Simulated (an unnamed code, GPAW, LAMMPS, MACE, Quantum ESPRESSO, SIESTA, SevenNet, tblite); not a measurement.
**Liquid 67SiO2-18Na2O-15SrO (mol %) at 2550 K (111 atoms) in SIESTA**

Wanted: SIESTA inputs and outputs for liquid 67SiO2-18Na2O-15SrO (mol %) at 2550 K (111 atoms), checked against a plane-wave reference.

Program: SIESTA 5.4.2. Level of theory: the method is named at each step. Results are calculated unless marked as measured.

## Step 1: The structure

The cell holds 111 atoms: 26 Si, 14 Na, 6 Sr and 65 O. Cell: a = 12.686 Å, b = 12.686 Å, c = 12.686 Å, α = 90.0°, β = 90.0°, γ = 90.0°. 111 atoms (26 Si, 14 Na, 6 Sr, 65 O) placed at random at 2.73 g/cm³, melted at 4000 K for 10 ps at fixed volume with the Morse and Coulomb pair potential with partial charges (Pedone, Malavasi, Menziani, Cormack and Segre, J. Phys. Chem. B 110, 11780 (2006)). Snapshot at the end of a hold of 10 ps at 2550 K and zero pressure.

The yardstick, on the same geometry:

* method: Kohn-Sham DFT, PBE, SSSP efficiency 1.3.0 pseudopotentials, plane waves (Quantum ESPRESSO 7.5); sssp-pbe-1.3.0-efficiency, cutoffs 60/480 Ry, Γ point
* r.m.s. force component: 2.701 eV/Å
* longest force: 15.63 eV/Å
* pressure: 1.902 GPa
* time: 34 min on 1 thread of Arm Neoverse V2, shared host
* CPU time: 34 min

## Step 2: PBE, SZ, shift 0.02 Ry, mesh 500 Ry

Method: Kohn-Sham DFT, PBE, PseudoDojo 0.4.1 norm-conserving pseudopotentials (converted to PSML), numerical atomic orbitals (SZ), diagonalisation.

The .psml files are PseudoDojo norm-conserving potentials that we converted to this format, checked against plane waves on the same files for H, C, O, Si, Ge and Ca alone.

Contents of input.fdf:

```
SystemLabel cell
NumberOfAtoms 111
NumberOfSpecies 4
%block ChemicalSpeciesLabel
  1 14 Si
  2 11 Na
  3 38 Sr
  4 8 O
%endblock ChemicalSpeciesLabel
LatticeConstant 1.0 Ang
%block LatticeVectors
  12.68591 0.00000 0.00000
  0.00000 12.68591 0.00000
  0.00000 0.00000 12.68591
%endblock LatticeVectors
PAO.BasisSize SZ
PAO.EnergyShift 0.02 Ry
XC.Functional GGA
XC.Authors PBE
MeshCutoff 500 Ry
%block kgrid_Monkhorst_Pack
  1 0 0 0.0
  0 1 0 0.0
  0 0 1 0.0
%endblock kgrid_Monkhorst_Pack
SolutionMethod diagon
OccupationFunction FD
ElectronicTemperature 580 K
SCF.Mixer.Method Pulay
SCF.Mixer.Weight 0.15
SCF.Mixer.History 8
SCF.Mix Hamiltonian
MaxSCFIterations 300
SCF.DM.Tolerance 1e-04
SCF.H.Tolerance 1.0e-3 eV
WriteForces T
Write.HirshfeldPop T
Write.VoronoiPop T
Write.DM F
Write.H F
XML.Write F
AtomicCoordinatesFormat Fractional
%block AtomicCoordinatesAndAtomicSpecies
  0.51768 0.70499 0.67819 1
  0.39164 0.86385 0.60031 1
  0.46167 0.53759 0.47377 1
  0.81101 0.22696 0.52237 1
  0.51848 0.86116 0.35959 1
  0.34335 0.94819 0.08147 1
  0.14044 0.45155 0.73435 1
  0.33318 0.70204 0.06391 1
  0.00528 0.83527 0.71622 1
  0.72446 0.38580 0.18694 1
  0.93839 0.60191 0.70528 1
  0.19101 0.73263 0.60400 1
  0.69939 0.06176 0.64653 1
  0.80118 0.42122 0.62887 1
  0.51196 0.26770 0.14055 1
  0.47514 0.65443 0.26251 1
  0.12338 0.98965 0.22070 1
  0.70134 0.63403 0.18201 1
  0.09274 0.79302 0.37716 1
  0.26992 0.10244 0.61351 1
  0.19484 0.49549 0.52733 1
  0.09433 0.64817 0.17589 1
  0.34041 0.57058 0.83592 1
  0.23645 0.14878 0.37305 1
  0.45267 0.08432 0.25369 1
  0.65468 0.37535 0.41484 1
  0.80453 0.82469 0.23328 2
  0.73045 0.68084 0.90381 2
  0.50798 0.27655 0.58726 2
  0.89677 0.18596 0.23215 2
  0.77092 0.81441 0.63353 2
  0.94700 0.10229 0.73045 2
  0.72653 0.17105 0.00293 2
  0.06491 0.30339 0.58390 2
  0.07593 0.85816 0.01209 2
  0.65136 0.37607 0.84431 2
  0.27960 0.49484 0.01648 2
  0.80832 0.93895 0.89698 2
  0.94039 0.62262 0.94899 2
  0.21651 0.90514 0.82200 2
  0.85971 0.92871 0.44871 3
  0.95533 0.40332 0.33484 3
  0.21773 0.40138 0.27815 3
  0.28910 0.28158 0.91910 3
  0.79523 0.64316 0.46125 3
  0.49678 0.05686 0.83391 3
  0.43180 0.57978 0.36016 4
  0.21658 0.96022 0.15121 4
  0.11636 0.52790 0.17225 4
  0.01264 0.03956 0.17107 4
  0.13523 0.79509 0.69024 4
  0.17660 0.41682 0.62786 4
  0.33292 0.50195 0.48823 4
  0.62067 0.14439 0.62245 4
  0.48272 0.98932 0.33661 4
  0.46321 0.82708 0.69208 4
[... 51 atom lines left out ...]
  0.97517 0.77156 0.44718 4
  0.47417 0.84303 0.49918 4
  0.07660 0.89987 0.30742 4
  0.53701 0.16104 0.22284 4
%endblock AtomicCoordinatesAndAtomicSpecies
```

The run is started by

```bash
$ OMP_NUM_THREADS=1 siesta < input.fdf > output.txt
```

The program printed:

```text
Version         : 5.4.2
reinit: System Name:
reinit: System Label: cell
initatom: Reading input for the pseudopotentials and atomic orbitals ----------
Species number:   1 Atomic number:   14 Label: Si
Species number:   2 Atomic number:   11 Label: Na
Species number:   3 Atomic number:   38 Label: Sr
Species number:   4 Atomic number:    8 Label: O
Ground state valence configuration (from tables):   3s02  3p02  3d00  4f00
Ground state valence configuration (from tables):   3s01  3p00  3d00  4f00
Ground state valence configuration (from tables):   5s02  5p00  4d00  4f00
Ground state valence configuration (from tables):   2s02  2p04  3d00  4f00
---- Processing specs for species: Si
GGA--PBE XC_GGA_X_PBE--XC_GGA_C_PBE pb
---- Processing specs for species: Na
GGA--PBE XC_GGA_X_PBE--XC_GGA_C_PBE pb
Semicore shell(s) with  8 electrons included in the valence for Na
---- Processing specs for species: Sr
GGA--PBE XC_GGA_X_PBE--XC_GGA_C_PBE pb
Semicore shell(s) with  8 electrons included in the valence for Sr
---- Processing specs for species: O
GGA--PBE XC_GGA_X_PBE--XC_GGA_C_PBE pb
Semicore shell(s): 2s 2p
Semicore shell(s): 4s 4p
Na pseudopotential only contains V_ls up to l=1 -- lmxkb reset.
Using PAO.SplitTailNorm
%block ChemicalSpeciesLabel
    1   14 Si                      # Species index, atomic number, species label
    2   11 Na                      # Species index, atomic number, species label
    3   38 Sr                      # Species index, atomic number, species label
    4    8 O                       # Species index, atomic number, species label
%endblock ChemicalSpeciesLabel
%block PAO.Basis                 # Define Basis set
Si                    2                    # Species label, number of l-shells
 n=3   0   1                         # n, l, Nzeta
   4.957
   1.000
 n=3   1   1                         # n, l, Nzeta
   6.179
[...]
Na                    3                    # Species label, number of l-shells
 n=2   0   1                         # n, l, Nzeta
[...]
Sr                    3                    # Species label, number of l-shells
[...]
O                     2                    # Species label, number of l-shells
 n=2   0   1                         # n, l, Nzeta
[...]
n=2   1   1                         # n, l, Nzeta
   3.874
   1.000
%endblock PAO.Basis
coor:   Atomic-coordinates input format  =     Fractional
siesta: System type = bulk
initatomlists: Number of atoms, orbitals, and projectors:    111   464  1533
siesta: ******************** Simulation parameters ****************************
Total number of electrons:   680.000000
Total ionic charge:   680.000000
 Kpoints in:            1 . Kpoints trimmed:            1
siesta: k-grid: Number of k-points = 1
siesta: k-points from Monkhorst-Pack grid
siesta: k-cutoff (effective) =     6.343 Ang
siesta: k-point supercell and displacements
siesta: k-grid:     1     0     0      0.000
siesta: k-grid:     0     1     0      0.000
siesta: k-grid:     0     0     1      0.000
                     ====================================
                        Single-point calculation
                     ====================================
outcell: Unit cell vectors (Ang):
       12.685910    0.000000    0.000000
        0.000000   12.685910    0.000000
        0.000000    0.000000   12.685910
outcell: Cell vector modules (Ang)   :   12.685910   12.685910   12.685910
outcell: Cell angles (23,13,12) (deg):     90.0000     90.0000     90.0000
outcell: Cell volume (Ang**3)        :   2041.5728
Gamma-point calculation with multiply-connected orbital pairs
Gamma-point calculation with multiply-connected orbital pairs
Folding of H and S implicitly performed
Folding of H and S implicitly performed
new_DM -- step:     1
Initializing Density Matrix...
Attempting to read DM from file... Failed...
DM filled with atomic data:
InitMesh: MESH = 180 x 180 x 180 = 5832000
InitMesh: Mesh cutoff (required, used) =   500.000   556.421 Ry
stepf: Fermi-Dirac step function
        iscf     Eharris(eV)        E_KS(eV)     FreeEng(eV)     dDmax    Ef(eV) dHmax(eV)
   scf:    1   -54430.499222   -54875.364306   -54875.364306  1.849775 -4.868410 14.616465
   scf:    2   -54988.320947   -54934.653354   -54934.653354  0.131070 -3.945815  9.846841
   scf:    3   -54758.281670   -54919.879029   -54920.015652  1.296363 -1.095803 48.636044
[...]
scf:   22   -54999.346657   -54999.346614   -54999.476010  0.000078 -2.516335  0.001464
   scf:   23   -54999.346578   -54999.346596   -54999.476010  0.000046 -2.516344  0.000449
SCF Convergence by DM+H criterion
max |DM_out - DM_in|         :     0.0000456819
max |H_out - H_in|      (eV) :     0.0004489043
SCF cycle converged after 23 iterations
Using DM_out to compute the final energy and forces
siesta: E_KS(eV) =           -54999.3466
siesta: E_KS - E_eggbox =    -54999.3466
siesta: Atomic forces (eV/Ang):
     1   -4.870746   -1.297965    1.732437
     2   -1.682316    3.318779   -6.397204
     3   -1.364025    0.798137    3.810056
[...]
110   -1.006834   -0.315366   -0.292405
   111    5.487287    5.270442   -2.129455
----------------------------------------
   Tot   -0.020224    0.047358    0.038523
----------------------------------------
   Max   16.648005
   Res    3.586393    sqrt( Sum f_i^2 / 3N )
----------------------------------------
   Max   16.648005    constrained
Stress tensor Voigt[x,y,z,yz,xz,xy] (kbar):      -71.58     -106.21      -85.79       12.13       -4.05       -6.85
(Free)E + p*V (eV/cell)   -54887.5247
Target enthalpy (eV/cell)   -54999.4760
siesta: Program's energy decomposition (eV):
siesta: Ebs     =    -10461.785979
siesta: Eions   =     78328.330700
siesta: Ena     =     11100.841694
siesta: Ekin    =     34998.925836
siesta: Enl     =     -9702.068380
siesta: DEna    =      -284.096192
siesta: DUscf   =        91.898036
siesta: Ex      =    -12047.715792
siesta: Ec      =      -828.801096
siesta: Exc     =    -12876.516888
siesta: Eharris =    -54999.346578
siesta: Etot    =    -54999.346596
siesta: FreeEng =    -54999.476010
siesta: Final energy (eV):
siesta:  Band Struct. =  -10461.785979
siesta:       Kinetic =   34998.925836
siesta:       Hartree =   27336.716538
siesta:         Exch. =  -12047.715792
siesta:         Corr. =    -828.801096
siesta:   Exch.-corr. =  -12876.516888
siesta:  Ion-electron =  -85808.013652
siesta:       Ion-ion =  -18650.458430
siesta:         Total =  -54999.346596
siesta:         Fermi =      -2.516344
siesta: Stress tensor (static) (eV/Ang**3):
siesta:    -0.044674   -0.004277   -0.002530
siesta:    -0.004277   -0.066290    0.007571
siesta:    -0.002530    0.007571   -0.053543
siesta: Cell volume =       2041.572833 Ang**3
siesta: Pressure (static):
siesta:                Solid            Molecule  Units
siesta:           0.00059724          0.00008590  Ry/Bohr**3
siesta:           0.05483582          0.00788671  eV/Ang**3
siesta:          87.85666898         12.63590034  kBar
    Orbital volume contribution        =          20.488626 eV
    (Free)E + p_basis*V_orbitals       =      -54978.987384 eV
    (Free)Eharris+ p_basis*V_orbitals  =      -54978.987366 eV
Hirshfeld Atomic Populations:
Atom #   charge [q] valence [e]  Species
     1     0.500158    3.499842  Si
     2     0.480503    3.519497  Si
     3     0.542304    3.457696  Si
[...]
27     0.305568    8.694432  Na
    28     0.375056    8.624944  Na
    29     0.352758    8.647242  Na
[...]
41     0.846534    9.153466  Sr
    42     0.882612    9.117388  Sr
    43     0.845587    9.154413  Sr
[...]
47    -0.278033    6.278033  O
    48    -0.303482    6.303482  O
    49    -0.437872    6.437872  O
[...]
--------------------
 Total    -0.000007
Voronoi Atomic Populations:
Atom #   charge [q] valence [e]  Species
[...]
25     0.601084    3.398916  Si
    26     0.570063    3.429937  Si
[...]
39     0.340125    8.659875  Na
    40     0.335031    8.664969  Na
[...]
45     0.550532    9.449468  Sr
    46     0.626551    9.373449  Sr
[...]
110    -0.311366    6.311366  O
   111    -0.301718    6.301718  O
--------------------
 Total    -0.000008
```

Banners, paths, timers and routine set-up lines are dropped from the logs unmarked, and long logs keep their key lines alone; longer cuts are marked.

Numbers from this run, and their distance from the reference:

```
r.m.s. force component                  : 3.586 eV/Å
r.m.s. difference of force components   : 1179 meV/Å
longest difference of force vectors     : 4582 meV/Å
force difference over r.m.s. force      : 43.67 %
slope of forces against the reference's : 1.286
correlation of force components         : 0.9687
pressure                                : 8.786 GPa
pressure difference                     : 6.884 GPa
```

This is a coarse setting, run to see what it loses.

Length of the force difference by element (eV/Å):

| element | atoms | mean | most |
| --- | --- | --- | --- |
| Na | 14 | 0.41 | 0.91 |
| O | 65 | 2.1 | 4.6 |
| Si | 26 | 1.8 | 3.0 |
| Sr | 6 | 0.94 | 1.3 |

The surroundings of O95, which bears the longest force, nearest first, numbered as they follow in the input and with coordinates relative to it.

| atom | x | y | z | distance (Å) | Hirshfeld charge (e) | Fx | Fy | Fz (eV/Å) |
| --- | --- | --- | --- | --- | --- | --- | --- | --- |
| O95 | 0.00 | 0.00 | 0.00 | 0.00 | -0.28 | -0.56 | -16.65 | 11.10 |
| Si4 | 0.07 | 1.04 | -0.91 | 1.39 | 0.45 | -3.02 | 12.51 | -8.03 |
| Si13 | -1.35 | -1.06 | 0.66 | 1.84 | 0.39 | 5.40 | -0.98 | 1.20 |
| O75 | 0.76 | 2.14 | 0.24 | 2.28 | -0.28 | 3.30 | -0.20 | -1.30 |
| O54 | -2.35 | -0.01 | 0.36 | 2.37 | -0.39 | -8.86 | 6.70 | -0.58 |
| Na32 | 1.79 | -0.54 | 1.73 | 2.55 | 0.37 | -0.22 | -0.40 | -0.72 |
| O103 | 1.13 | 1.14 | -1.99 | 2.56 | -0.40 | 4.91 | 0.64 | -6.94 |
| O60 | -0.81 | -1.08 | 2.20 | 2.58 | -0.39 | 1.04 | -0.80 | 5.02 |
| O59 | -1.56 | 1.49 | -1.56 | 2.66 | -0.29 | 0.37 | -1.93 | 0.46 |
| O90 | -1.28 | -2.40 | -0.10 | 2.72 | -0.40 | 1.62 | -5.19 | -3.10 |

Forces lie 44 % from the reference's.

## Step 3: What came out

| Item | Value |
| --- | --- |
| force difference from the reference | SIESTA PBE, SZ, shift 0.02 Ry, mesh 500 Ry (coarse), 44 % |

Runs with settings chosen to be coarse differ by 44 % (SIESTA PBE, SZ, shift 0.02 Ry, mesh 500 Ry), their programs' other errors included. SIESTA PBE, SZ, shift 0.02 Ry, mesh 500 Ry stiffens the forces by a factor of 1.29 while following their directions (correlation 0.969). In pressure, SIESTA PBE, SZ, shift 0.02 Ry, mesh 500 Ry misses by +6.9 GPa, at the same functional. The reference's pressure holds the uncorrected Pulay stress of its 60 Ry basis, so small pressure differences, and their order, may be the reference's own error. The frame stands for 2550 K, but pressures are static and levels are smeared at 580 K, under the temperature of the frame, which matters where levels are partly filled. The network of bonds at the start is that of the classical potential that made the cell, and needn't be the one that DFT or experiment would give. The electronic-structure runs sample only Γ, in a cell whose shortest periodic width is 13 Å.

[Also dropped from logs without a mark: logging warnings of Python, and SIESTA's first energy breakdown and zero terms.]

[Logs are printed without paths, hosts, clocks, repeated set-up lines and the standing remarks that a program may print on its own settings, such as how far it seeks lower states.]

[Hosts, paths, dates, database ids (printed as entryN), source tags and the programs' standing remarks are cut or masked in the printed files.]
